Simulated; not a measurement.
# Meshes and cutoff for the phonons of GaAs (P6_3mc)

Wanted: convergence of the phonons of GaAs (P6_3mc) against cost.

Main program and level: unnamed code; DFT LDA, scalar-relativistic, plane waves, PAW; PAW set soft_1.

## (1) Starting point

It takes space group P6_3mc (No. 186, hexagonal). The conventional cell has a = 3.948 Å, b = 3.948 Å, c = 6.511 Å, α = 90.00°, β = 90.00°, γ = 120.00°. Ga has 4 As at 2.42 to 2.43 Å nearest. As has 4 Ga at 2.42 to 2.43 Å nearest. Farther neighbours are not listed.

Structure file:

```cif
data_structure
_symmetry_space_group_name_H-M 'P6_3mc'
_symmetry_Int_Tables_number 186
_cell_length_a 3.9479
_cell_length_b 3.9479
_cell_length_c 6.5110
_cell_angle_alpha 90.000
_cell_angle_beta 90.000
_cell_angle_gamma 120.000
_cell_volume 87.88
loop_
_atom_site_label
_atom_site_type_symbol
_atom_site_symmetry_multiplicity
_atom_site_Wyckoff_symbol
_atom_site_fract_x
_atom_site_fract_y
_atom_site_fract_z
_atom_site_occupancy
Ga1 Ga 2 b 0.33333 0.66667 0.00006 1
As1 As 2 b 0.33333 0.66667 0.37394 1
```

## (2) Tight relaxation

The k mesh is raised to 18×18×12 since a zone-centre run on the first mesh warned that it was too coarse for the force constants, and the cell is relaxed again on it.

File input.yaml:

```yaml
crystal:
  lattice:
    - [3.9478847616, 0.0, 0.0]
    - [-1.9739423808, 3.4189684948, 0.0]
    - [0.0, 0.0, 6.5110238606]
  atoms:
    - { symbol: Ga, position: [0.3333333333, 0.6666666667, 1.0000619263] }
    - { symbol: Ga, position: [0.6666666667, 0.3333333333, 0.5000619263] }
    - { symbol: As, position: [0.3333333333, 0.6666666667, 0.3739380737] }
    - { symbol: As, position: [0.6666666667, 0.3333333333, 0.8739380737] }
kpoints:
  mp_grid: { grid: [18, 18, 12] }
hamiltonian:
  xc: lda
  pseudopotentials: { kind: paw, paw: { folder: soft_1 }, xc_functional: pbe }
scf:
  occupations: { method: fixed }
output:
  forces: true
  stress: true
  eigenvalues: true
relax:
  adjacent_minimum: "off"
  f_tol: 0.001
  max_steps: 60
  cell: { stress_tol: 0.01 }
```

Run with:

```bash
dft run input.yaml --threads 4 --pin off --max-ram 16384MiB --backend cpu --events-out ev --progress --plain --runs-dir out
```

Numbers of over 12 decimals in the logs are rounded to 6 here.

What it wrote:

```text
Engine: dft, aarch64-unknown-linux-gnu
Pseudopotentials: kind: paw
Pseudopotential: Ga, paw, valence charge 13, recommended cutoff 420 eV (normal), soft_1/Ga.paw
Pseudopotential: As, paw, valence charge 15, recommended cutoff 420 eV (normal), soft_1/As.paw
Functional definition: SPW92
  exchange = slater_x
  correlation = pw_c
Crystal: 4 atoms, lattice volume = 87.884 Å³
[...]
cell:  # Å, volume = 87.8963 Å³
    - [3.947779, 0.0, 0]
    - [-1.973889, 3.418877, 0]
    - [0, 0, 6.512300]
  atoms:
    - { symbol: Ga, position: [0.333333, 0.666667, 1.000081] }
    - { symbol: Ga, position: [0.666667, 0.333333, 0.500081] }
    - { symbol: As, position: [0.333333, 0.666667, 0.373919] }
    - { symbol: As, position: [0.666667, 0.333333, 0.873919] }
[key lines of the parts left out:]
SCF converged after 7 iterations
Free energy (F): -16962.569336 eV
Fermi energy:    8.085703 eV
P = ⅓ Tr σ = 0.0020 GPa (0.020 kbar)
```

Wall time 49 s (4 threads of Arm Neoverse V2, shared host); peak memory 0.82 GiB; 3.2 min of CPU time.

Little changed from the start: no atom moved by 0.005 Å and no cell edge by 0.1 %.

This step gave:

| Quantity | Value |
| --- | --- |
| pressure | 0.002028 GPa |
| gap on the k-mesh | 0.4985 eV |
| volume per atom | 21.97 Å³ |
| direct gap on mesh | 0.4985 eV |

The largest force component left is 0.73 meV/Å and the pressure is 0.002 GPa, within the tolerances set. The cell now holds 21.97 Å³/atom.

## (3) Linear response at the zone centre

The zone centre is the only wavevector solved here; it holds the modes that light can see, as far as symmetry allows. The response to a homogeneous field gives the Born charges and the dielectric tensor.

input.yaml, the sections that differ from step 2:

```yaml
crystal:
  lattice:
    - [3.9477785786, 0.0, 0.0]
    - [-1.9738892893, 3.4188765376, 0.0]
    - [0.0, 0.0, 6.5123000909]
  atoms:
    - { symbol: Ga, position: [0.3333333333, 0.6666666667, 1.0000812545] }
    - { symbol: Ga, position: [0.6666666667, 0.3333333333, 0.5000812545] }
    - { symbol: As, position: [0.3333333333, 0.6666666667, 0.3739187455] }
    - { symbol: As, position: [0.6666666667, 0.3333333333, 0.8739187455] }
output:
  eigenvalues: true
phonons:
  method: dfpt
  dielectric: true
  rigid_motions: translations
# kpoints, hamiltonian, scf: as in step 2
# relax: removed
```

What it wrote:

```text
[...]
Crystal: 4 atoms, lattice volume = 87.896 Å³
Basis set: ecut = 420 eV, 1761 PW (Γ), exchange–correlation on 54×54×96 points (8 copies of the dense FFT grid, shifted against one another)
Bands: 34, of which v1, the nominal top of the filled ones, is band 28 counted from 1 (27 counted from 0)
Symmetry: 12 space group operations
k-points: 1037 of 3888 (irreducible under 2 space group operations, time reversal used)
[...]
SCF iter   1: F=—  HF=-16962.881037 eV  |F-HF|=—  |Δ(HF+E_count)|=         —  Δρ=4.27e-2  dr2=1.01e0  ethr=3.10e-3  ⟨swp⟩=4.9  Hψ=123907  notcnv=0  defer=3943
[...]
SCF iter  11: F=-16962.569338 eV  HF=-16962.569338 eV  |F-HF|=3.64e-12  |Δ(HF+E_count)|=  4.00e-11  Δρ=6.42e-8  dr2=1.99e-12  ethr=1.00e-12  ⟨swp⟩=11.3  Hψ=216908  notcnv=0
SCF 1 converged in 11 iterations: F = -16962.569338 eV  dr2 = 1.99e-12
[...]
DFPT response loops at Γ: preconditioner auto → Resta (q_TF=auto, 2.531 Å⁻¹)  ε∞=11.0 (no band partly filled); β = 1.00, the filter's whole step (`scf.mixing.beta` (0.50) is not read by the response loops at its default; to damp them type it under 1.00, their step now; it binds the ground state too); Broyden in place of MSR1
── the response to a field inside a basis, on 20×20×18 k-points: an SCF that follows is theirs, and a resumed run solves both again ──
Bands: 29, of which v1, the nominal top of the filled ones, is band 28 counted from 1 (27 counted from 0)
k-points: 990
[...]
Eigensolver: Dense (990 Hₖ)
SCF iter   1: F=—  HF=-16962.558008 eV  |F-HF|=—  |Δ(HF+E_count)|=         —  Δρ=1.48e-4  dr2=7.82e-6  ethr=1.00e-1
[...]
SCF iter   4: F=-16962.558007 eV  HF=-16962.558007 eV  |F-HF|=1.47e-8  |Δ(HF+E_count)|=   5.76e-7  Δρ=5.22e-6  dr2=2.01e-8  ethr=1.58e-10
SCF 1 converged in 4 iterations: F = -16962.558007 eV  dr2 = 2.01e-8
[...]
WARN: field response: ε∞ stands inside a basis, on 20×20×18 points; the force constants stand on the 18×18×12 k-mesh, whose period is 9.31 times the interband length at k = (0.0000, 0.0000, 0.0000), direct gap 0.499 eV, under 14: take them and everything formed from them as unconverged, and compare with a denser kpoints.mp_grid
SCF converged after 11 iterations
Free energy (F): -16962.569338 eV
[...]
Internal energy: -16962.569338 eV  (E = F + TS)
E sigma→0 (E₀):  -16962.569338 eV
Fermi energy:    8.085703 eV
[...]
--- Band table (eV; the first three rows and the last of 1037) ---
  k-point 0: bands = [... 24 lower, 6.7786, 7.8839, 8.0857, 8.0857, 8.5842, 8.7298, 11.5173, 11.5173, ... 2 higher]
  k-point 1: bands = [... 24 lower, 6.7957, 7.3937, 8.0550, 8.0550, 8.7522, 9.0222, 11.5460, 11.5460, ... 2 higher]
  k-point 2: bands = [... 24 lower, 6.8468, 6.8468, 7.9678, 7.9678, 8.8192, 9.5652, 11.6292, 11.6292, ... 2 higher]
  k-point 1036: bands = [... 24 lower, 3.8889, 4.2012, 5.6179, 5.8397, 10.7084, 11.5928, 12.1051, 13.1509, ... 2 higher]
--- Phonons (Γ-DFPT): 4 representative perturbations + reference, on 1037 of 3888 k-points (Σ response iterations 14) ---
  k mesh reduced under 2 symmetry operations, with k and −k counted as one. Each operation leaves every solved perturbation unchanged. A smaller set is not considered because the run solves the response to a homogeneous field
  ASR residual: 9.022e-5 → 0.000e0 eV/Å²; symmetrization residual: 4.239e-5 eV/Å²
  ASR residual per site (eV/Å²): 9.02e-5 9.02e-5 3.96e-5 3.96e-5
  Γ frequencies (cm⁻¹): 0.00 0.00 0.00 55.66 55.66 206.57 238.30 258.53 258.53 267.36 269.57 269.57
  ε∞ (high-frequency dielectric tensor):
       12.995198    -0.000000     0.000000
       -0.000000    12.995198     0.000000
        0.000000     0.000000    13.200909
  ε⁰ (static dielectric tensor: ions relaxed, cell fixed):
       14.567714    -0.000000     0.000000
       -0.000000    14.567714     0.000000
        0.000000     0.000000    15.139245
  ε⁰ − ε∞ (ionic part):
        1.572516    -0.000000     0.000000
       -0.000000     1.572516     0.000000
        0.000000     0.000000     1.938336
  softest optical mode at Γ: 55.66 cm⁻¹; the repairs (sum rule, projections) moved no ω² at Γ by more than (1.53 cm⁻¹)²
  Born effective charges Z* (e; rows j = field, columns β = displacement):
    site 0:
         1.91984   -0.00000   -0.00000
        -0.00000    1.91984   -0.00000
        -0.00000   -0.00000    2.11401
    site 1:
         1.91984   -0.00000    0.00000
        -0.00000    1.91984   -0.00000
         0.00000   -0.00000    2.11401
    site 2:
        -1.91984    0.00000   -0.00000
         0.00000   -1.91984    0.00000
        -0.00000   -0.00000   -2.11401
    site 3:
        -1.91984    0.00000   -0.00000
         0.00000   -1.91984    0.00000
        -0.00000    0.00000   -2.11401
  Z* charge neutrality: 3.919e-3 e pre-enforcement
  solved inside a basis spanned on kpoints, on 20×20×18 k-points transformed towards the longest dipole: ε∞ is read to err by 5.9e-2, Z* by 1.9e-2 e (field_mesh: kpoints solves on kpoints); Z* is corrected for what the basis lacks
  optical modes at Γ without the LO–TO term, one row a degenerate level:
      ω (cm⁻¹)  modes    IR ((D/Å)²/amu)
         55.66      2             0.0000
        206.57      1             0.0000
        238.30      1             0.0000
        258.53      2             0.0000
        267.36      1             5.7099
        269.57      2             9.4182
  optical modes at Γ + LO–TO along q̂ = [1.0000, 0.0000, 0.0000]:
      ω (cm⁻¹)  modes    IR ((D/Å)²/amu)
         55.66      2             0.0000
        206.57      1             0.0000
        238.30      1             0.0000
        258.53      2             0.0000
        267.36      1             5.7099
        269.57      1             4.7091
        285.41      1             4.7091
  optical modes at Γ + LO–TO along q̂ = [0.0000, 1.0000, 0.0000]:
      ω (cm⁻¹)  modes    IR ((D/Å)²/amu)
         55.66      2             0.0000
        206.57      1             0.0000
        238.30      1             0.0000
        258.53      2             0.0000
        267.36      1             5.7099
        269.57      1             4.7091
        285.41      1             4.7091
  optical modes at Γ + LO–TO along q̂ = [0.0000, 0.0000, 1.0000]:
      ω (cm⁻¹)  modes    IR ((D/Å)²/amu)
         55.66      2             0.0000
        206.57      1             0.0000
        238.30      1             0.0000
        258.53      2             0.0000
        269.57      2             9.4182
        286.31      1             5.7099
```

Run time: 28 min. Hardware: 4 threads; peak memory 10 GiB; 1.8 h of CPU time.

This step gave:

```
sum-rule residual before enforcement                    : 9.02e-5 eV/Å²
miss of the charge sum rule                             : 0.003919 e
estimated error of the dielectric tensor                : 0.05880
estimated error of the Born charges                     : 0.01899 e
point group                                             : 6mm
highest optical mode at the zone centre (no LO-TO term) : 269.6 cm⁻¹
lowest optical zone-centre mode                         : 55.66 cm⁻¹
mean high-frequency dielectric constant                 : 13.06
largest Born charge (third of the trace)                : 1.985 e
mean static dielectric constant                         : 14.76
top of the zone-centre spectrum with the field          : 286.3 cm⁻¹
```

Without the LO-TO term. Patterns of degenerate modes are one choice out of their space. Modes at Γ, with each element's share of the kinetic energy:

| mode | frequency (cm⁻¹) | symmetry | Ga % | As % |
| --- | --- | --- | --- | --- |
| 1 | 0.0 | acoustic | 48 | 52 |
| 2 | 0.0 | acoustic | 48 | 52 |
| 3 | 0.0 | acoustic | 48 | 52 |
| 4 | 55.7 | E2 | 50 | 50 |
| 5 | 55.7 | E2 | 50 | 50 |
| 6 | 206.6 | B1 | 51 | 49 |
| 7 | 238.3 | B1 | 49 | 51 |
| 8 | 258.5 | E2 | 50 | 50 |
| 9 | 258.5 | E2 | 50 | 50 |
| 10 | 267.4 | A1 | 52 | 48 |
| 11 | 269.6 | E1 | 52 | 48 |
| 12 | 269.6 | E1 | 52 | 48 |

Displacements in mode 4 (55.7 cm⁻¹), the largest set to 1:
```
Ga1 -1.00  0.00  0.00
Ga2  1.00  0.00  0.00
As3  0.96  0.00  0.00
As4 -0.96  0.00  0.00
```

Displacements in mode 12 (269.6 cm⁻¹), the largest set to 1:
```
Ga1  1.00  0.02  0.00
Ga2  1.00  0.02  0.00
As3 -0.93 -0.02  0.00
As4 -0.93 -0.02  0.00
```

Before it was imposed, the acoustic sum rule was missed by 9.0e-5 eV/Å² and the charge sum rule by 0.0039 e. Small misses are needed for a sound result but don't prove that mesh and cutoff are converged. The lowest optical mode is real, 55.7 cm⁻¹.

The log warns of the k mesh: “the force constants stand on the 18×18×12 k-mesh, whose period is 9.31 times the interband length at k = (0.0000, 0.0000, 0.0000), direct gap 0.499 eV, under 14: take them and everything formed from them as unconverged”.

(Part 1 of 2 ends here.)

[Logs are printed without paths, hosts, clocks, repeated set-up lines and the standing remarks that a program may print on its own settings, such as how far it seeks lower states.]

[Hosts, paths, dates, database ids (printed as entryN), source tags and the programs' standing remarks are cut or masked in the printed files.]
